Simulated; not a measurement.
In doubt: one-shot GW on d or f shells is unsure, so the values of those runs are not to be relied on.

Two G0W0 runs on FeS2 (Marcasite).

The database entry behind the starting cell differs from later determinations by our own check (an axis about 0.6 % short against later determinations), so it need not match the best structure at ambient conditions.

The structure is orthorhombic, space group Pnnm (No. 58). The conventional cell has a = 4.440 Å, b = 5.390 Å, c = 3.370 Å, α = 90.00°, β = 90.00°, γ = 90.00°. Fe has 6 S at 2.21 to 2.24 Å nearest. Nearest to S lie 3 Fe at 2.21 to 2.24 Å and 1 S at 2.25 Å. Farther neighbours and most contacts between anions are not listed.

```xyz
6
Lattice="4.4400 0.0000 0.0000 0.0000 5.3900 0.0000 0.0000 0.0000 3.3700" Properties=species:S:1:pos:R:3 pbc="T T T"
Fe    0.0000    0.0000    0.0000
Fe    2.2200    2.6950    1.6850
S     0.9013    2.0212    0.0000
S     1.3187    4.7162    1.6850
S     3.5387    3.3687    0.0000
S     3.1213    0.6737    1.6850
```

The cell and positions come from the Crystallography Open Database and are kept as given unless a step says otherwise. PAW set soft_2, made with PBE.

The first (start PBE with 75 % exact exchange, 4×4×4 mesh, 336 empty bands, screening to 150 eV; 1 × NVIDIA H100 80GB HBM3 (shared by 6 runs) with 2 threads of AMD EPYC 7R13 (Zen 3), shared host) gave, on its mesh: starting gap 7.22 eV, G0W0 gap 4.06 eV, RPA ε∞ (mean) 3.97, 71 s.

Q: The second changes start from PBE with 75 % exact exchange to PBE+U(Fe-d,5). What does it give?

It gave: starting gap 1.60 eV, G0W0 gap 1.35 eV, RPA ε∞ (mean) 10.65, 26 s. The G0W0 gap moves by −2.71 eV, −5.62 eV from the start and +2.91 eV from the correction.

Limits: not at the basis limit; no spin polarisation; d states lean on the start; coarse k mesh.

[Paths, hosts, dates, memory and timing lines, banners, echoed tables and standing remarks are left out of the program output.]

[Logs are printed without paths, hosts, clocks, repeated set-up lines and the standing remarks that a program may print on its own settings, such as how far it seeks lower states.]

[Runs of the session that timed out or met a known fault of the program may be left out.]

[Cells called generated may have been cut or substituted from an entry of the Crystallography Open Database or the Materials Project.]

[Hosts, paths, dates, database ids (printed as entryN), source tags and the programs' standing remarks are cut or masked in the printed files.]
